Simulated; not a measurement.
## C (Fd-3m, 2 atoms in the cell): optical mode 1 T2g, doublet against strain, fitted and tested on a withheld row

System: C (Fd-3m, 2 atoms in the cell), 2 C in the cell. From the study “C (Fd-3m, 2 atoms in the cell): modes against biaxial strain in the (001) plane”.

Method: DFT LDA, scalar-relativistic, plane waves, PAW; PAW set soft_1. Settings shared by all rows: cutoff 420 eV. These are harmonic frequencies at zero temperature: anharmonic shifts, linewidths and thermal expansion are left out. The PAW files were made for PBE; the program adapts parts of them to the functional of the run, but their partial waves stay those of PBE, an approximation that was not tested in this session. Only the zone centre was solved, so an instability at another wavevector cannot show here.

Optical modes are counted from below at rest and tracked from member to member by their patterns, and modes that stay within 0.3 cm⁻¹ of each other stand once; labels, where given, are those at rest; the edges not held and the atoms are relaxed in each cell.

Computed values, one withheld:

| strain (%) | optical mode 1 T2g, doublet (cm⁻¹) |
| --- | --- |
| -4 | ? |
| -3 | 1399.0 |
| -2 | 1373.9 |
| -1 | 1348.4 |
| 0 | 1322.6 |
| 1 | 1296.5 |
| 2 | 1270.1 |
| 3 | 1243.6 |
| 4 | 1216.8 |

**Question.** Fit the rows given and predict the optical mode 1 T2g, doublet at strain = -4 %.

**Law.** A mode that keeps its pattern shifts smoothly with strain, linearly at first; a cubic holds the slope and its change. In symbols, ω = c0 + c1 x + c2 x² + c3 x³, x in %, with optical mode 1 T2g, doublet in cm⁻¹.

**Fit.** Least squares on 8 rows gives c0 = 1322.6, c1 = -25.964, c2 = -0.14578 and c3 = 0.0063131.

| strain (%) | computed | fit | computed − fit |
| --- | --- | --- | --- |
| -3 | 1399.0 | 1399.01 | -0.01 |
| -2 | 1373.9 | 1373.89 | 0.01 |
| -1 | 1348.4 | 1348.41 | -0.01 |
| 0 | 1322.6 | 1322.60 | 0.00 |
| 1 | 1296.5 | 1296.50 | 0.00 |
| 2 | 1270.1 | 1270.14 | -0.04 |
| 3 | 1243.6 | 1243.57 | 0.03 |
| 4 | 1216.8 | 1216.82 | -0.02 |

At zero strain the mode shifts by -26 cm⁻¹, or -1.96 %, for each percent of strain.

**Prediction.** At strain = -4 % the law predicts 1423.72 cm⁻¹. The computed value is 1423.8 cm⁻¹, 0.08 above the prediction (under 0.1 % of it). The row lies beyond the fitted rows, so this is an extrapolation. The miss is 4 times the rms residual of the fit, 0.02.

Wall times in the study that this comes from, which may hold more runs than are used here (LDA, C, 2 atoms, cutoff 420 eV), all on 4 threads of Arm Neoverse N1, shared host:

| run | k-mesh | runs | wall time |
| --- | --- | --- | --- |
| cell relaxation | 10×10×10 | 1 | 1.1 s |
| cell relaxation | 12×12×12 | 10 | 0.82 to 3.9 s each |
| DFPT phonons | 12×12×12 | 9 | 9.8 to 30 s each |

[Hosts, paths, dates, database ids (printed as entryN), source tags and the programs' standing remarks are cut or masked in the printed files.]
